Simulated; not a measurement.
## HfB2 (P6/mmm): free strain along a against strain, fitted and tested on a withheld row

System: HfB2 (P6/mmm), 2 B and 1 Hf in the cell. From the study “HfB2 (P6/mmm): modes against uniaxial strain along c”.

Method: DFT PBEsol, scalar-relativistic, plane waves, PAW; PAW set soft_1. Settings shared by all rows: cutoff 420 eV, 15×15×12 k-mesh. Spin-orbit coupling is left out, which can matter for the heavy elements here. The PAW files were made for PBE; the program adapts parts of them to the functional of the run, but their partial waves stay those of PBE, an approximation that was not tested in this session. Only the zone centre was solved, so an instability at another wavevector cannot show here.

Stress is positive in compression; energies are extrapolated to zero smearing, and E0 is that at rest; the edges not held and the atoms are relaxed in each cell; all runs use 15×15×12 k points and Methfessel-Paxton smearing of 0.2 eV.

The table, with one value held back:

```
strain (%)  free strain along a (%)
        -4                    0.844
        -3                    0.617
        -2                    0.400
        -1                    0.193
         0                    0.000
         1                   -0.182
         2                        ?
         3                   -0.519
         4                   -0.673
```

Q: Fit the rows given and predict the free strain along a at strain = 2 %.

**Law.** A free edge answers a strain in proportion at first, so a cubic holds the ratio and its change. In symbols, y = c0 + c1 x + c2 x² + c3 x³, both in %, with free strain along a in %.

**Fit.** Least squares on 8 rows gives c0 = 4.1565e-4, c1 = -0.18854, c2 = 0.0053398 and c3 = -7.1272e-5.

```
strain (%)  computed      fit  computed − fit
        -4     0.844   0.8446         -0.0006
        -3     0.617   0.6160          0.0010
        -2     0.400   0.3994          0.0006
        -1     0.193   0.1944         -0.0014
         0     0.000   0.0004         -0.0004
         1    -0.182  -0.1829          0.0009
         3    -0.519  -0.5191          0.0001
         4    -0.673  -0.6729         -0.0001
```

At zero strain the ratio is −c1 = 0.189, the Poisson ratio for this pair of directions.

**Prediction.** At strain = 2 % the law predicts -0.3559 %. The computed value is -0.356 %, within one unit of its last digit of the prediction. The row lies between fitted rows, so this is an interpolation. The miss is of the size of the rounding of the printed values.

Measured cost of this study's runs, whether or not they are used above (PBEsol, HfB2, 3 atoms, k-mesh 15×15×12, cutoff 420 eV), all on 4 threads of Arm Neoverse V1, shared host:

| run | runs | wall time |
| --- | --- | --- |
| cell relaxation | 10 | 7.9 to 20 s each |
| DFPT phonons | 9 | 36 to 40 s each |

[Logs are printed without paths, hosts, clocks, repeated set-up lines and the standing remarks that a program may print on its own settings, such as how far it seeks lower states.]

[Hosts, paths, dates, database ids (printed as entryN), source tags and the programs' standing remarks are cut or masked in the printed files.]
